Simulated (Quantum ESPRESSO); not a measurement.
# Monolayer T-MgBr2: surface electronic structure, part 5 of 5

Aim: the bands that angle-resolved photoemission would see on monolayer T-MgBr2, and the vacuum level.

Quantum ESPRESSO 7.5; DFT, PBEsol, plane waves, ultrasoft GBRV pseudopotentials, scalar-relativistic (the session's first sound run).

So far, gap on the k-mesh (eV): step 2 (relaxing the atoms) 4.85; step 6 (with spin–orbit coupling: self-consistent run) 4.66.

## 8. With spin–orbit coupling

Level of this step: DFT, PBEsol, plane waves, norm-conserving PseudoDojo pseudopotentials, with spin-orbit coupling (Quantum ESPRESSO).

The bands are solved at chosen points on the fixed potential.

bands.in

```
&control
  calculation = 'bands'
  prefix = 'pes'
  outdir = './tmp'
  pseudo_dir = './pp'
  verbosity = 'high'
/
&system
  ibrav = 0
  nat = 3
  ntyp = 2
  ecutwfc = 84.0
  ecutrho = 336.0
  occupations = 'smearing'
  nbnd = 40
  smearing = 'fd'
  degauss = 0.00147
  noncolin = .true.
  lspinorb = .true.
/
&electrons
  conv_thr = 1.8e-08
  mixing_beta = 0.3
  electron_maxstep = 120
  mixing_mode = 'local-TF'
  diago_full_acc = .true.
/
ATOMIC_SPECIES
Br 79.9040 Br.upf
Mg 24.3050 Mg.upf
CELL_PARAMETERS angstrom
 3.810000230 0.000000000 0.000000000
 -1.905000110 3.299555450 0.000000000
 0.000000000 0.000000000 18.130000380
ATOMIC_POSITIONS crystal
Br 0.333333330 0.666666670 0.582739740
Mg 0.000000000 0.000000000 0.500000000
Br 0.666666670 0.333333330 0.417260260
K_POINTS crystal
61
 0.33333333 0.33333333 0.00000000 1
 0.31666667 0.31666667 0.00000000 1
 0.30000000 0.30000000 0.00000000 1
 0.28333333 0.28333333 0.00000000 1
 0.26666667 0.26666667 0.00000000 1
 0.25000000 0.25000000 0.00000000 1
 ! [... 53 more points ...]
 0.34166667 0.31666667 0.00000000 1
 0.33333333 0.33333333 0.00000000 1
```

Command:

```sh
$ OMP_NUM_THREADS=1 mpirun -n 4 pw.x -nk 4 -in bands.in > bands.out
```

The program printed:

```text
[banner, memory and clock lines left out]
Program PWSCF v.7.5 starts

          URL

     Atomic positions and unit cell read from directory:
     ./tmp/pes.save/

     Message from routine setup:
     using ibrav=0 with symmetry is DISCOURAGED, use correct ibrav instead

     G-vector sticks info

     bravais-lattice index     =            0
     lattice parameter (alat)  =       7.1999  a.u.
     unit-cell volume          =    1538.0656 (a.u.)^3
     number of atoms/cell      =            3
     number of atomic types    =            2
     number of electrons       =        24.00
     number of Kohn-Sham states=           40
     kinetic-energy cutoff     =      84.0000  Ry
     charge density cutoff     =     336.0000  Ry
     Exchange-correlation= PBESOL
                           (   1   4  10   8   0   0   0)
     Non magnetic calculation with spin-orbit

     celldm(1)=   7.199857  celldm(2)=   0.000000  celldm(3)=   0.000000
     celldm(4)=   0.000000  celldm(5)=   0.000000  celldm(6)=   0.000000

     crystal axes: (cart. coord. in units of alat)
               a(1) = (   1.000000   0.000000   0.000000 )
               a(2) = (  -0.500000   0.866025   0.000000 )
               a(3) = (   0.000000   0.000000   4.758530 )

     reciprocal axes: (cart. coord. in units 2 pi/alat)
               b(1) = (  1.000000  0.577351 -0.000000 )
               b(2) = (  0.000000  1.154701  0.000000 )
               b(3) = (  0.000000 -0.000000  0.210149 )

     PseudoPot. # 1 for Br read from file:
     ./pp/Br.upf
     Pseudo is Norm-conserving + core correction, Zval =  7.0
     Generated using ONCVPSP code by D. R. Hamann
     Using radial grid of 1110 points, 10 beta functions with:
                l(1) =   0
                l(2) =   0
                l(3) =   1
                l(4) =   1
                l(5) =   1
                l(6) =   1
                l(7) =   2
                l(8) =   2
                l(9) =   2
               l(10) =   2

     PseudoPot. # 2 for Mg read from file:
     ./pp/Mg.upf
     Pseudo is Norm-conserving, Zval = 10.0
     Generated using ONCVPSP code by D. R. Hamann
     Using radial grid of 1510 points,  6 beta functions with:
                l(1) =   0
                l(2) =   0
                l(3) =   1
                l(4) =   1
                l(5) =   1
                l(6) =   1

     atomic species   valence    mass     pseudopotential
     Br                7.00    79.90400     Br( 1.00)
     Mg               10.00    24.30500     Mg( 1.00)

     12 Sym. Ops., with inversion, found

                                    s                        frac. trans.

      isym =  1     identity

 cryst.   s( 1) = (     1          0          0      )
                  (     0          1          0      )
                  (     0          0          1      )

 cart.    s( 1) = (  1.0000000  0.0000000  0.0000000 )
                  (  0.0000000  1.0000000  0.0000000 )
                  (  0.0000000  0.0000000  1.0000000 )

      isym =  2     180 deg rotation - cart. axis [1,0,0]

 cryst.   s( 2) = (     1          0          0      )
                  (    -1         -1          0      )
                  (     0          0         -1      )

 cart.    s( 2) = (  1.0000000 -0.0000000  0.0000000 )
                  (  0.0000000 -1.0000000  0.0000000 )
                  (  0.0000000  0.0000000 -1.0000000 )

      isym =  3     120 deg rotation - cryst. axis [0,0,1]

 cryst.   s( 3) = (     0          1          0      )
                  (    -1         -1          0      )
                  (     0          0          1      )

 cart.    s( 3) = ( -0.5000000 -0.8660258  0.0000000 )
                  (  0.8660250 -0.5000000  0.0000000 )
                  (  0.0000000  0.0000000  1.0000000 )

      isym =  4     120 deg rotation - cryst. axis [0,0,-1]

 cryst.   s( 4) = (    -1         -1          0      )
                  (     1          0          0      )
                  (     0          0          1      )

 cart.    s( 4) = ( -0.5000000  0.8660258  0.0000000 )
                  ( -0.8660250 -0.5000000  0.0000000 )
                  (  0.0000000  0.0000000  1.0000000 )

      isym =  5     180 deg rotation - cryst. axis [0,1,0]

 cryst.   s( 5) = (    -1         -1          0      )
[...]
cart.    s( 5) = ( -0.5000000 -0.8660258  0.0000000 )
[...]
isym =  6     180 deg rotation - cryst. axis [1,1,0]

 cryst.   s( 6) = (     0          1          0      )
[...]
cart.    s( 6) = ( -0.5000000  0.8660258  0.0000000 )
[...]
isym =  7     inversion

 cryst.   s( 7) = (    -1          0          0      )
[...]
cart.    s( 7) = ( -1.0000000 -0.0000000  0.0000000 )
[...]
isym =  8     inv. 180 deg rotation - cart. axis [1,0,0]

 cryst.   s( 8) = (    -1          0          0      )
[...]
cart.    s( 8) = ( -1.0000000  0.0000000  0.0000000 )
[...]
isym =  9     inv. 120 deg rotation - cryst. axis [0,0,1]

 cryst.   s( 9) = (     0         -1          0      )
[...]
cart.    s( 9) = (  0.5000000  0.8660258  0.0000000 )
[...]
isym = 10     inv. 120 deg rotation - cryst. axis [0,0,-1]

 cryst.   s(10) = (     1          1          0      )
[...]
cart.    s(10) = (  0.5000000 -0.8660258  0.0000000 )
[...]
isym = 11     inv. 180 deg rotation - cryst. axis [0,1,0]

 cryst.   s(11) = (     1          1          0      )
                  (     0         -1          0      )
                  (     0          0          1      )

 cart.    s(11) = (  0.5000000  0.8660258  0.0000000 )
                  (  0.8660250 -0.5000000  0.0000000 )
                  (  0.0000000  0.0000000  1.0000000 )

      isym = 12     inv. 180 deg rotation - cryst. axis [1,1,0]

 cryst.   s(12) = (     0         -1          0      )
                  (    -1          0          0      )
                  (     0          0          1      )

 cart.    s(12) = (  0.5000000 -0.8660258  0.0000000 )
                  ( -0.8660250 -0.5000000  0.0000000 )
                  (  0.0000000  0.0000000  1.0000000 )

   Cartesian axes

     site n.     atom                  positions (alat units)
         1        Br     tau(   1) = (  -0.0000000   0.5773500   2.7729845  )
         2        Mg     tau(   2) = (   0.0000000   0.0000000   2.3792650  )
         3        Br     tau(   3) = (   0.5000000   0.2886750   1.9855455  )

   Crystallographic axes

     site n.     atom                  positions (cryst. coord.)
         1        Br     tau(   1) = (  0.3333333  0.6666667  0.5827397  )
         2        Mg     tau(   2) = (  0.0000000  0.0000000  0.5000000  )
         3        Br     tau(   3) = (  0.6666667  0.3333333  0.4172603  )

     number of k points=    61  Fermi-Dirac smearing, width (Ry)=  0.0015
                       cart. coord. in units 2pi/alat
        k(    1) = (   0.3333333   0.5773505   0.0000000), wk =   0.0163934
        k(    2) = (   0.3166667   0.5484830   0.0000000), wk =   0.0163934
        k(    3) = (   0.3000000   0.5196155   0.0000000), wk =   0.0163934
        k(    4) = (   0.2833333   0.4907480   0.0000000), wk =   0.0163934
        k(    5) = (   0.2666667   0.4618804   0.0000000), wk =   0.0163934
        k(    6) = (   0.2500000   0.4330129   0.0000000), wk =   0.0163934
        k(    7) = (   0.2333333   0.4041454   0.0000000), wk =   0.0163934
        k(    8) = (   0.2166667   0.3752779   0.0000000), wk =   0.0163934
        k(    9) = (   0.2000000   0.3464103   0.0000000), wk =   0.0163934
        k(   10) = (   0.1833333   0.3175428   0.0000000), wk =   0.0163934
        k(   11) = (   0.1666667   0.2886753   0.0000000), wk =   0.0163934
        k(   12) = (   0.1500000   0.2598077   0.0000000), wk =   0.0163934
        k(   13) = (   0.1333333   0.2309402   0.0000000), wk =   0.0163934
        k(   14) = (   0.1166667   0.2020727   0.0000000), wk =   0.0163934
        k(   15) = (   0.1000000   0.1732052   0.0000000), wk =   0.0163934
        k(   16) = (   0.0833333   0.1443376   0.0000000), wk =   0.0163934
[...]
cryst. coord.
[...]
k(   54) = (   0.3916667   0.2166667   0.0000000), wk =   0.0163934
        k(   55) = (   0.3833333   0.2333333   0.0000000), wk =   0.0163934
        k(   56) = (   0.3750000   0.2500000   0.0000000), wk =   0.0163934
        k(   57) = (   0.3666667   0.2666667   0.0000000), wk =   0.0163934
        k(   58) = (   0.3583333   0.2833333   0.0000000), wk =   0.0163934
        k(   59) = (   0.3500000   0.3000000   0.0000000), wk =   0.0163934
        k(   60) = (   0.3416667   0.3166667   0.0000000), wk =   0.0163934
        k(   61) = (   0.3333333   0.3333333   0.0000000), wk =   0.0163934

     Dense  grid:   159847 G-vectors     FFT dimensions: (  45,  45, 200)

     Dynamical RAM for                 wfc:      24.41 MB

     Dynamical RAM for     wfc (w. buffer):      24.41 MB

     Dynamical RAM for           str. fact:       4.88 MB

     Dynamical RAM for           local pot:       0.00 MB

     Dynamical RAM for          nlocal pot:      25.02 MB

     Dynamical RAM for                qrad:       7.71 MB

     Dynamical RAM for          rho,v,vnew:      66.35 MB

     Dynamical RAM for           G-vectors:      10.37 MB

     Dynamical RAM for          h,s,v(r/c):       0.29 MB

     Dynamical RAM for          <psi|beta>:       0.10 MB

     Dynamical RAM for                 psi:      48.82 MB

     Dynamical RAM for                hpsi:      48.82 MB

     Dynamical RAM for      wfcinit/wfcrot:      36.65 MB

     The potential is recalculated from file :
     ./tmp/pes.save/charge-density

     Starting wfcs are   26 randomized atomic wfcs +   14 random wfcs

     Band Structure Calculation
     Davidson diagonalization with overlap

     Computing kpt #:     1  of    16 on this pool

     Computing kpt #:     2  of    16 on this pool

     Computing kpt #:     3  of    16 on this pool

     Computing kpt #:     4  of    16 on this pool

     Computing kpt #:     5  of    16 on this pool

     Computing kpt #:     6  of    16 on this pool

     Computing kpt #:     7  of    16 on this pool

     Computing kpt #:     8  of    16 on this pool

     Computing kpt #:     9  of    16 on this pool

     Computing kpt #:    10  of    16 on this pool

     Computing kpt #:    11  of    16 on this pool

     Computing kpt #:    12  of    16 on this pool

     Computing kpt #:    13  of    16 on this pool

     Computing kpt #:    14  of    16 on this pool

     Computing kpt #:    15  of    16 on this pool

     Computing kpt #:    16  of    16 on this pool

     ethr =  7.50E-11,  avg # of iterations = 48.7

     End of band structure calculation

          k = 0.3333 0.5774 0.0000 ( 20004 PWs)   bands (ev):

   -77.7163 -77.7163 -44.8520 -44.8520 -44.5643 -44.5643 -44.5639 -44.5639
   -16.8319 -16.8319 -16.8316 -16.8316  -6.9054  -6.9054  -6.4639  -6.4639
    -6.2650  -6.2650  -5.7068  -5.7068  -4.6030  -4.6030  -4.5194  -4.5194
     2.5291   2.5291   4.1825   4.1825   4.2162   4.2162   5.6376   5.6376
     6.0734   6.0734   6.1425   6.1425   6.2075   6.2075   6.5783   6.5783

          k = 0.3167 0.5485 0.0000 ( 19982 PWs)   bands (ev):

   -77.7163 -77.7163 -44.8520 -44.8520 -44.5644 -44.5644 -44.5638 -44.5638
   -16.8494 -16.8494 -16.8182 -16.8182  -6.9226  -6.9226  -6.4607  -6.4607
    -6.2494  -6.2494  -5.6780  -5.6780  -4.6263  -4.6263  -4.4974  -4.4974
     2.5251   2.5251   4.1451   4.1451   4.2405   4.2405   5.5719   5.5719
     5.9817   5.9817   6.1220   6.1220   6.2378   6.2378   6.5905   6.5905

          k = 0.3000 0.5196 0.0000 ( 19962 PWs)   bands (ev):

   -77.7163 -77.7163 -44.8520 -44.8520 -44.5644 -44.5644 -44.5638 -44.5638
   -16.8728 -16.8728 -16.8079 -16.8079  -6.9566  -6.9566  -6.4659  -6.4659
    -6.1939  -6.1939  -5.6018  -5.6018  -4.6731  -4.6731  -4.4545  -4.4545
     2.5196   2.5196   4.0656   4.0656   4.2806   4.2806   5.4536   5.4536
     5.8205   5.8205   6.0307   6.0307   6.2323   6.2323   6.5688   6.5688

          k = 0.2833 0.4907 0.0000 ( 19942 PWs)   bands (ev):

   -77.7163 -77.7163 -44.8519 -44.8519 -44.5644 -44.5644 -44.5637 -44.5637
[...]
k = 0.2667 0.4619 0.0000 ( 19956 PWs)   bands (ev):

[...]
k = 0.2500 0.4330 0.0000 ( 19967 PWs)   bands (ev):

[...]
k = 0.2333 0.4041 0.0000 ( 19965 PWs)   bands (ev):

[...]
k = 0.2167 0.3753 0.0000 ( 19973 PWs)   bands (ev):

[...]
k = 0.2000 0.3464 0.0000 ( 19997 PWs)   bands (ev):

[...]
k = 0.1833 0.3175 0.0000 ( 20005 PWs)   bands (ev):

[...]
k = 0.1667 0.2887 0.0000 ( 20027 PWs)   bands (ev):

[...]
k = 0.1500 0.2598 0.0000 ( 20017 PWs)   bands (ev):

[...]
k = 0.1333 0.2309 0.0000 ( 20027 PWs)   bands (ev):

[...]
k = 0.1167 0.2021 0.0000 ( 20057 PWs)   bands (ev):

[...]
k = 0.1000 0.1732 0.0000 ( 20047 PWs)   bands (ev):

[...]
k = 0.0833 0.1443 0.0000 ( 20037 PWs)   bands (ev):

[...]
k = 0.3917 0.4763 0.0000 ( 19954 PWs)   bands (ev):

[...]
k = 0.3833 0.4907 0.0000 ( 19956 PWs)   bands (ev):

[...]
k = 0.3750 0.5052 0.0000 ( 19956 PWs)   bands (ev):

[...]
k = 0.3667 0.5196 0.0000 ( 19946 PWs)   bands (ev):

[...]
k = 0.3583 0.5340 0.0000 ( 19962 PWs)   bands (ev):

[...]
k = 0.3500 0.5485 0.0000 ( 19990 PWs)   bands (ev):

[...]
k = 0.3417 0.5629 0.0000 ( 20010 PWs)   bands (ev):

[...]
-6.2611  -6.2611  -5.6992  -5.6992  -4.6089  -4.6089  -4.5137  -4.5137
     2.5273   2.5273   4.1777   4.1777   4.2176   4.2176   5.6101   5.6101
     6.0539   6.0539   6.1287   6.1287   6.2283   6.2283   6.5887   6.5887

          k = 0.3333 0.5774 0.0000 ( 20004 PWs)   bands (ev):

   -77.7163 -77.7163 -44.8520 -44.8520 -44.5643 -44.5643 -44.5639 -44.5639
   -16.8319 -16.8319 -16.8316 -16.8316  -6.9054  -6.9054  -6.4639  -6.4639
    -6.2650  -6.2650  -5.7068  -5.7068  -4.6030  -4.6030  -4.5194  -4.5194
     2.5291   2.5291   4.1825   4.1825   4.2162   4.2162   5.6376   5.6376
     6.0734   6.0734   6.1425   6.1425   6.2075   6.2075   6.5783   6.5783

     XML data file, pseudopotentials, collected wavefunctions

                                        0.00s GPU  (     859 calls)
```

Run time: 6.9 min. Hardware: 4 MPI ranks of Intel Xeon 6975P-C (Granite Rapids), shared host; 28 min of CPU time.

This step gave:

| Quantity | Value |
| --- | --- |
| gap on the path | 4.664 eV |
| least direct gap on the path | 4.664 eV |
| valence top on path | 0 eV |

The electronic bands at the labelled points (eV, zero at the valence-band maximum; v1 is the highest filled band, c1 the lowest empty one):

```csv
point,v4,v3,v2,v1
K,-0.88,-0.88,-0.79,-0.79
halfway,-0.83,-0.83,-0.43,-0.43
Γ,-0.24,-0.24,0.00,0.00
halfway,-0.63,-0.63,-0.30,-0.30
M,-0.90,-0.90,-0.52,-0.52
halfway,-0.94,-0.94,-0.68,-0.68
K,-0.88,-0.88,-0.79,-0.79
```

## 9. Summary of results

| Quantity | Value |
| --- | --- |
| ionisation potential | 7.35 eV |
| electron affinity (Kohn–Sham) | 2.50 eV |

In words: The valence top of monolayer T-MgBr2 lies 7.35 eV below the vacuum and the lowest empty level 2.50 eV without spin–orbit coupling (7.16 and 2.50 eV with it). The gap on the path is direct at Γ. The in-plane lattice is the parent's, not this functional's own, and band edges are sensitive to such strain. The affinity uses the Kohn–Sham gap, which is too small, so the true affinity is lower and the true ionisation potential usually higher.

[Logs are printed without paths, hosts, clocks, repeated set-up lines and the standing remarks that a program may print on its own settings, such as how far it seeks lower states.]

[Hosts, paths, dates, database ids (printed as entryN), source tags and the programs' standing remarks are cut or masked in the printed files.]

[Maps of the electrostatic potential energy from the unnamed code leave out the sawtooth potential of an applied field or a dipole correction, so their vacuum need not be flat; work functions include it.]
